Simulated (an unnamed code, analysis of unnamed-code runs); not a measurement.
**Al_i (8-fold void) in Al2O3 (R-3c): charge-transition levels and formation energies**

Aim: at which Fermi levels does Al_i (8-fold void) in Al2O3 (R-3c) change its charge? The model is a cell of 80 host atoms with 1 Al put in.

Main program and level: unnamed code; place-levels on PBE runs: charge-transition levels and formation energies with image-charge correction and potential alignment at the atomic sites; PAW set soft_1.

Experimental background.

“Multi-petahertz electron interference in Cr:Al2O3 solid-state material” (2018, pmc:5906618) quotes from earlier work for Al2O3, alpha (corundum) (high-purity reference sample): band gap (optical band gap of host from absorption) 8.7 eV [literature value quoted for a high-purity sample; optical absorption edge, temperature …].

### 1. Set-up

The cell holds 81 atoms: 33 Al and 48 O. Cell: a = 10.361 Å, b = 10.361 Å, c = 10.361 Å, α = 55.3°, β = 55.3°, γ = 55.3°. It derives from Al2O3 (space group R-3c). Nearest the centre at fractional (0.495, 0.496, 0.009): Al81 at 0.00 Å, Al63 at 1.94 Å, Al12 at 1.94 Å, O47 at 1.94 Å, O10 at 1.94 Å, O28 at 2.00 Å, O59 at 2.00 Å, O75 at 2.05 Å.

As a file:

```xyz
81
Lattice="4.8079 2.7758 8.7484 -4.8079 2.7758 8.7484 0.0000 -5.5517 8.7484" Properties=species:S:1:pos:R:3 pbc="T T T"
Al    0.0000    0.0000    8.5020
Al    0.0000    0.0000   11.1819
Al    0.0000    0.0000    1.9407
Al    0.0000    0.0000    4.6206
O     0.9320   -1.3879    5.4678
O     1.6680    0.1132    7.6549
O    -1.6680   -0.1132    5.4678
O     0.7360    1.5011    5.4678
O    -0.7360   -1.5011    7.6549
O    -0.9320    1.3879    7.6549
Al    0.0000   -2.7758   12.8762
Al    0.0000   -2.7758   15.5562
Al    0.0000   -2.7758    6.3149
Al    0.0000   -2.7758    8.9948
O     0.9320   -4.1637    9.8420
O     1.6680   -2.6626   12.0291
O    -1.6680   -2.8890    9.8420
O     0.7360   -1.2747    9.8420
O    -0.7360   -4.2769   12.0291
O    -0.9320   -1.3879   12.0291
Al   -2.4039    1.3879   12.8762
Al   -2.4039    1.3879   15.5562
Al   -2.4039    1.3879    6.3149
Al   -2.4039    1.3879    8.9948
O    -1.4719    0.0000    9.8420
O    -0.7360    1.5011   12.0291
O    -4.0719    1.2747    9.8420
O    -1.6680    2.8890    9.8420
O    -3.1399   -0.1132   12.0291
O    -3.3360    2.7758   12.0291
Al   -2.4039   -1.3879   17.2504
Al   -2.4039   -1.3879   19.9304
Al   -2.4039   -1.3879   10.6891
Al   -2.4039   -1.3879   13.3691
O    -1.4719   -2.7758   14.2162
O    -0.7360   -1.2747   16.4033
O    -4.0719   -1.5011   14.2162
O    -1.6680    0.1132   14.2162
O    -3.1399   -2.8890   16.4033
O    -3.3360    0.0000   16.4033
Al    2.4039    1.3879   12.8762
Al    2.4039    1.3879   15.5562
Al    2.4039    1.3879    6.3149
Al    2.4039    1.3879    8.9948
O     3.3360    0.0000    9.8420
O     4.0719    1.5011   12.0291
O     0.7360    1.2747    9.8420
O     3.1399    2.8890    9.8420
O     1.6680   -0.1132   12.0291
O     1.4719    2.7758   12.0291
Al    2.4039   -1.3879   17.2504
Al    2.4039   -1.3879   19.9304
Al    2.4039   -1.3879   10.6891
Al    2.4039   -1.3879   13.3691
O     3.3360   -2.7758   14.2162
O     4.0719   -1.2747   16.4033
O     0.7360   -1.5011   14.2162
O     3.1399    0.1132   14.2162
O     1.6680   -2.8890   16.4033
O     1.4719    0.0000   16.4033
Al    0.0000    2.7758   17.2504
Al    0.0000    2.7758   19.9304
Al    0.0000    2.7758   10.6891
Al    0.0000    2.7758   13.3691
O     0.9320    1.3879   14.2162
O     1.6680    2.8890   16.4033
O    -1.6680    2.6626   14.2162
O     0.7360    4.2769   14.2162
O    -0.7360    1.2747   16.4033
O    -0.9320    4.1637   16.4033
Al    0.0000    0.0000   21.6246
Al    0.0000    0.0000   24.3046
Al    0.0000    0.0000   15.0633
Al    0.0000    0.0000   17.7433
O     0.9320   -1.3879   18.5904
O     1.6680    0.1132   20.7775
O    -1.6680   -0.1132   18.5904
O     0.7360    1.5011   18.5904
O    -0.7360   -1.5011   20.7775
O    -0.9320    1.3879   20.7775
Al   -0.0052    2.6989    8.7484
```

Known beforehand: the electronic dielectric constant, (3.29, 3.29, 3.26), and the static one, (9.66, 9.66, 11.75), from a response run on this crystal (DFPT, PBEsol) at that run's own cell.

The cell's shortest repeat is 9.6 Å.

### 2. The runs of each charge state

A transition level is the Fermi level at which two charge states cost the same, so each charge needs its own total energy, at its own relaxed structure.

Each atom starts 0.05 Å or so off its site in a random direction. Forces are taken at the zone centre alone. The cell holds 2 electrons fewer than the neutral one, with a uniform background that keeps it neutral on the whole. The electron count is odd, so at least one spin is unpaired; this run locks the moment at 1 μB.

The sampling was tested on the host first: at the k-points planned (1x1x1 Gamma-centred) its energy lies 0.006 eV an atom from the dense-mesh value, under the bound of 0.02 eV set for this test; that bounds the host's error, not the defect's.

One of the inputs; charge, spin and start change from state to state.

Contents of qp2_M1.relax_smeared/input.yaml:

```yaml
crystal:
  lattice:
    - [2.40394176, 1.38791642, 4.3742071]
    - [-2.40394176, 1.38791642, 4.3742071]
    - [0.0, -2.77583285, 4.3742071]
  atoms:
    - { symbol: Al, position: [0.64788771, 0.64788771, 0.64788771] }
    - { symbol: Al, position: [0.85211229, 0.85211229, 0.85211229] }
    - { symbol: Al, position: [0.14788771, 0.14788771, 0.14788771] }
    - { symbol: Al, position: [0.35211229, 0.35211229, 0.35211229] }
    - { symbol: O, position: [0.44385086, 0.05614914, 0.75] }
    - { symbol: O, position: [0.94385086, 0.25, 0.55614914] }
    - { symbol: O, position: [0.05614914, 0.75, 0.44385086] }
    - { symbol: O, position: [0.75, 0.44385086, 0.05614914] }
    - { symbol: O, position: [0.25, 0.55614914, 0.94385086] }
    - { symbol: O, position: [0.55614914, 0.94385086, 0.25] }
  supercell: [2, 2, 2]
  defects:
    - { interstitial: { symbol: Al, position: [0.494839, 0.495925, 0.009237] } }
total_charge: 2
basis:
  ecutwfc: 420
  xc_grid: 2
hamiltonian:
  xc: pbe
  pseudopotentials: { kind: paw, paw: { folder: soft_1 } }
kpoints:
  mp_grid: { grid: [1, 1, 1] }
magnetization:
  spin_polarized: true
  initial_magnetization: 1
  spin_locking: { lock_magnetization: hard }
scf:
  occupations: { method: fermi_dirac, width: 0.01 }
  max_iter: 80
output:
  forces: true
  charged_corrections: { epsilon: [3.29, 3.29, 3.26], static_epsilon: [9.66, 9.66, 11.75] }
relax:
  f_tol: 0.01
  max_steps: 80
  random_displacement: { amplitude: 0.05, seed: 5293 }
checkpoint:
  write: "../qp2_M1.relax_smeared.run"
  compress: false
  write_wavefunctions: true
  write_every: 100000
```

Run with:

```bash
> dft run input.yaml --threads 4 --pin off --max-ram 11304MiB --backend cpu --events-out ev --progress --plain --runs-dir out
```

The run of this state that the levels use, under PBE:

Contents of qp2_M1.point/input.yaml:

```yaml
crystal:
  checkpoint: "../qp2_M1.relax_smeared.run"
  host: checkpoint
total_charge: 2
basis:
  ecutwfc: 420
  xc_grid: 2
hamiltonian:
  xc: pbe
  pseudopotentials: { kind: paw, paw: { folder: soft_1 } }
kpoints:
  mp_grid: { grid: [1, 1, 1] }
magnetization:
  spin_polarized: true
  initial_magnetization: 1
  spin_locking: { lock_magnetization: hard }
scf:
  occupations: { method: fermi_dirac, width: 0.01 }
  max_iter: 80
output:
  forces: true
  eigenvalues: true
  charged_corrections:
    epsilon: [3.29, 3.29, 3.26]
    static_epsilon: [9.66, 9.66, 11.75]
    defect_position: [0.494839, 0.495925, 0.009237]
  eigenstates: { localisation: true }
  populations: true
  efg: {}
  band_densities: [{ bands: [v1, v1] }, { bands: [c1, c1] }]
  write_density: true
  write_potential: true
  volumetric_format: npy
checkpoint:
  read: "../qp2_M1.relax_smeared.run"
  write: "../qp2_M1.point.run"
  compress: false
  write_wavefunctions: false
  write_every: 100000
```

Relaxations under PBE at the zone centre alone; times on 4 threads of Arm Neoverse V1, shared host:

```
charge  moment (μB)  occupations    outcome  steps  largest displacement against the far atoms (Å)  time
    +2            1  fermi-dirac  converged      7                                            0.40  61 s
    +3            0  fermi-dirac  converged      6                                            0.40  26 s
```

Single points under PBE at the zone centre alone; times on 4 threads of Arm Neoverse V1, shared host:

```
charge  moment (μB)  occupations    outcome   time
    +2            1  fermi-dirac  converged   19 s
    +3            0  fermi-dirac  converged  4.5 s
```

Distances (Å) from Al81 to the nearest atoms after relaxation with PBE:

```
charge  moment (μB)      1.      2.      3.      4.      5.      6.
    +2            1  O 1.88  O 1.88  O 1.88  O 1.88  O 1.88  O 1.88
    +3            0  O 1.88  O 1.88  O 1.88  O 1.88  O 1.88  O 1.88
```

### 3. Placing the levels, PBE

A charged cell interacts with its images and the background, and its potential has another zero than the host's. place-levels removes the first by a point-charge model, screened by the static dielectric constant since the ions have relaxed around the charge, and the second by comparing potentials at atoms far from the defect.

The host is a run of the defect-free crystal in the same cutoffs, grids and k-points, so that basis and sampling errors cancel in part in the differences. The host is run in a cell of 10 atoms on a matching mesh. Its band edges are searched through the zone by a band path, so the gap is smaller than, or equal to, that on the mesh. Chemical potentials are energies per atom of Al (fcc), run with the same functional and cutoff.

Contents of levels.point.yaml:

```yaml
host:
  run: host.point.run
states: [qp2_M1.point.run, qp3.point.run]
geometry_from:
  qp2_M1.point.run: qp2_M1.relax_smeared.run
  qp3.point.run: qp3.relax_smeared.run
  host.point.run: host.relax.run
chemical_potentials:
  Al:
    energy: -537.508808
    dataset: <sha256 of the dataset>
epsilon: [3.29, 3.29, 3.26]
static_epsilon: [9.66, 9.66, 11.75]
vertical:
  - { from: qp2_M1.point.run, to: qp2_M1.point_neutral.run }
  - { from: qp3.point.run, to: qp3.point_neutral.run }
```

Run with:

```bash
> dft place-levels levels.point.yaml -- --threads 4 --pin off --max-ram 11304MiB
```

Numbers of over 12 decimals in the logs are rounded to 6 here.

The log of the run:

```text
[... repeated set-up lines and file paths are left out, and long positions are rounded to six places ...]
(+3/+2) 4.780 eV above the valence edge, 1.071 eV under the conduction edge
formation energy of charge +3: -5.512 eV with the Fermi level at the valence edge
formation energy of charge +2: -0.732 eV with the Fermi level at the valence edge
vertical +2 to 0: no energy, since no alignment is typed
  the change from vertical[0].from (qp2_M1.point.run) to vertical[0].to (qp2_M1.point_neutral.run): by its potential at epsilon [3.29, 3.29, 3.26] it stands at 0.500 0.501 1.000, with an rms radius of about 4.9 Å (2.8 2.8 2.8 Å across the planes of the cell's [...]
vertical +3 to 0: no energy, since no alignment is typed
  the change from vertical[1].from (qp3.point.run) to vertical[1].to (qp3.point_neutral.run): by its potential at epsilon [3.29, 3.29, 3.26] it stands at 0.500 0.500 1.000, with an rms radius of about 5.0 Å (2.9 2.9 2.9 Å across the planes of the cell's [...]
  edges by pbe, gap 5.851 eV; the host is sampled to repeats of 9.62 Å
  the defect's cells are sampled to repeats of 9.62 Å, like sampling
  charge +3: -45121.8463 eV with its correction of +2.501 eV, at epsilon [9.66, 9.66, 11.75], aligned at sites: +0.1525 eV, mean over 28 atomic sites at or beyond 4.81 Å from the defect at [0.4948, 0.4959, 0.0092], with +0.000000 for the charge's moments and [...]
  charge +2: -45109.7271 eV with its correction of +1.375 eV, at epsilon [9.66, 9.66, 11.75], aligned at sites: +0.2334 eV, mean over 28 atomic sites at or beyond 4.81 Å from the defect at [0.4948, 0.4959, 0.0092], with +0.000000 for the charge's moments and [...]
  of states[1] (qp3.point.run): it parts from the run at its places by a charge that spreads by about 2.9 Å along one vector (1.4 Å or more is wide), by its potential at epsilon [3.29, 3.29, 3.26], taken for that of held ions (one typed too small widens it), [...]
  of states[0] (qp2_M1.point.run): it parts from the run at its places by a charge that spreads by about 2.8 Å along one vector (1.4 Å or more is wide), by its potential at epsilon [3.29, 3.29, 3.26], taken for that of held ions (one typed too small widens [...]
  of vertical[0].from (qp2_M1.point.run): its only k-point is the zone centre, where a defect's energies can be off by tenths of an eV or more: see "From the zone centre to a mesh" in the quickstart; [...]
  vertical[0].to (qp2_M1.point_neutral.run): levels filled in part (TS 0.001 eV): its energy is of no whole electron's
  of vertical[0].to (qp2_M1.point_neutral.run): its only k-point is the zone centre, where a defect's energies can be off by tenths of an eV or more: see "From the zone centre to a mesh" in the quickstart; [...]
  of vertical[1].from (qp3.point.run): its only k-point is the zone centre, where a defect's energies can be off by tenths of an eV or more: see "From the zone centre to a mesh" in the quickstart; [...]
  vertical[1].to (qp3.point_neutral.run): levels filled in part (TS 0.002 eV): its energy is of no whole electron's
  of vertical[1].to (qp3.point_neutral.run): its only k-point is the zone centre, where a defect's energies can be off by tenths of an eV or more: see "From the zone centre to a mesh" in the quickstart; [...]
```

Elapsed: 0.26 s, on 4 threads of Arm Neoverse V1, shared host.

Levels between the charges placed, in eV above the valence top:

```
     gap (eV)  (+3/+2)
PBE      5.85     4.78
```

Corrections by state:

```
charge  moment (μB)  image terms and alignment (eV)  band filling (eV)                                ε used  over the lowest of its charge, as the program ranks them, band filling apart (eV)
    +3          0.0                           2.501                  -  principal values (9.66, 9.66, 11.75)                                                                              0.000
    +2          1.0                           1.375                  -  principal values (9.66, 9.66, 11.75)                                                                              0.000
```

The charged structures listed were also run neutral, and place-levels reads from each pair, by the potential or the spins, how wide the charge is by which they differ; that can be the carrier of either run.

```
charge  rms radius (Å)  spread where it is widest against the cell (Å)  wide from (Å)  reading
    +3             5.0                                            2.91           1.37     wide
    +2             4.9                                            2.80           1.37     wide
```

The neutral runs of these pairs need not share the spin of the lowest neutral state, and very wide values only mean spread over the cell.

From the program's caveats on the states, each cut to its opening words:

- charge +3: it parts from the run at its places by a charge that spreads by about 2.9 Å along one vector (1.4 Å or more is wide), by its potential at epsilon [3.29, 3.29, [...]
- charge +3, +2 (1 μB): its only k-point is the zone centre, where a defect's energies can be off by tenths of an eV or more
- charge +3, +2 (1 μB): its displacements don't fall off away from the defect: farther atoms stand 0.031 Å off the host's places
- charge +2 (1 μB): it parts from the run at its places by a charge that spreads by about 2.8 Å along one vector (1.4 Å or more is wide), by its potential at epsilon [3.29, 3.29, [...]
- charge +2 (1 μB): flagged: stability check not made

Chemical potentials of the elements' reference phases, run alike. Formation energies (elemental references), with the Fermi level at the valence top and at the conduction bottom (gap 5.85 eV):

```
charge  at valence top (eV)  at conduction bottom (eV)  correction included (eV)
    +3                -5.51                      12.04                      2.50
    +2                -0.73                      10.97                      1.38
```

```
Fermi level (eV)  lowest formation energy (eV)
            0.00                         -5.51
            0.53                         -3.92
            1.06                         -2.32
            1.59                         -0.73
            2.13                          0.86
            2.66                          2.46
            3.19                          4.07
            3.72                          5.66
            4.26                          7.26
            4.79                          8.84
            5.32                          9.91
            5.85                         10.97
```

### 4. Outcome

| Item | Value |
| --- | --- |
| gap of the host | 5.85 eV (PBE) |
| level (plus 3/plus 2) | 4.78 eV above the valence top |
| lowest of the charges placed, just above the valence top (0.02 eV) | +3 |
| lowest of the charges placed, just below the conduction bottom (0.02 eV) | +2 |
| lowest formation energy at mid-gap of the charges run, elemental references | 3.26 eV |

What this shows: Of the charges placed (+2 and +3), the lowest changes at 4.78 eV (+3/+2) above the valence top, in a gap of 5.85 eV. (+3/+2) lies nearer to a band edge than the share of the finite-size correction in it (1.13 eV), and that correction holds for a localised charge alone. Charges above +3 and below +2 were not placed, so these runs say nothing of levels that involve them. States placed: +3 at 0 μB; +2 at 1 μB. Other spin states or structures, where not listed, weren't placed. Corrections reach 2.5 eV, so the cell is small for these charges and their levels are rough. Limits: sampling at the zone centre alone can move energies of charged and open-shell states by tenths of an eV or more in cells of this size; PBE makes the gap too small and tends to spread out bound carriers; where a gas molecule sets a chemical potential or the host's formation energy, its binding is uncorrected.

Calculation against experiment:

| quantity | measured | PBE |
| --- | --- | --- |
| band gap (least gap of the host; the measured gap is an optical one, which needn't be the least gap) (eV) | 8.7 | 5.85 (-2.85 eV) |

Measured values from pmc:5906618 (2018).

**Verdict.** The band gap is off by -2.85 eV: a clear miss. Local and semilocal functionals usually give gaps below the measured ones. An optical gap can lie under the band gap by the exciton's binding. Zero-point and thermal motion shift the measured gap.

[Logs are printed without paths, hosts, clocks, repeated set-up lines and the standing remarks that a program may print on its own settings, such as how far it seeks lower states.]

[Hosts, paths, dates, database ids (printed as entryN), source tags and the programs' standing remarks are cut or masked in the printed files.]

[Where a table of states has a column of steps, it counts the stored structures, which are thinned; the runs took as many ionic steps or more.]

[A defect's name tells the site on which it was built; relaxed atoms can leave that site.]

[For some hosts the program warned that the k-mesh of the response run may be too coarse for force constants and the static dielectric constant; such warnings are not shown here.]
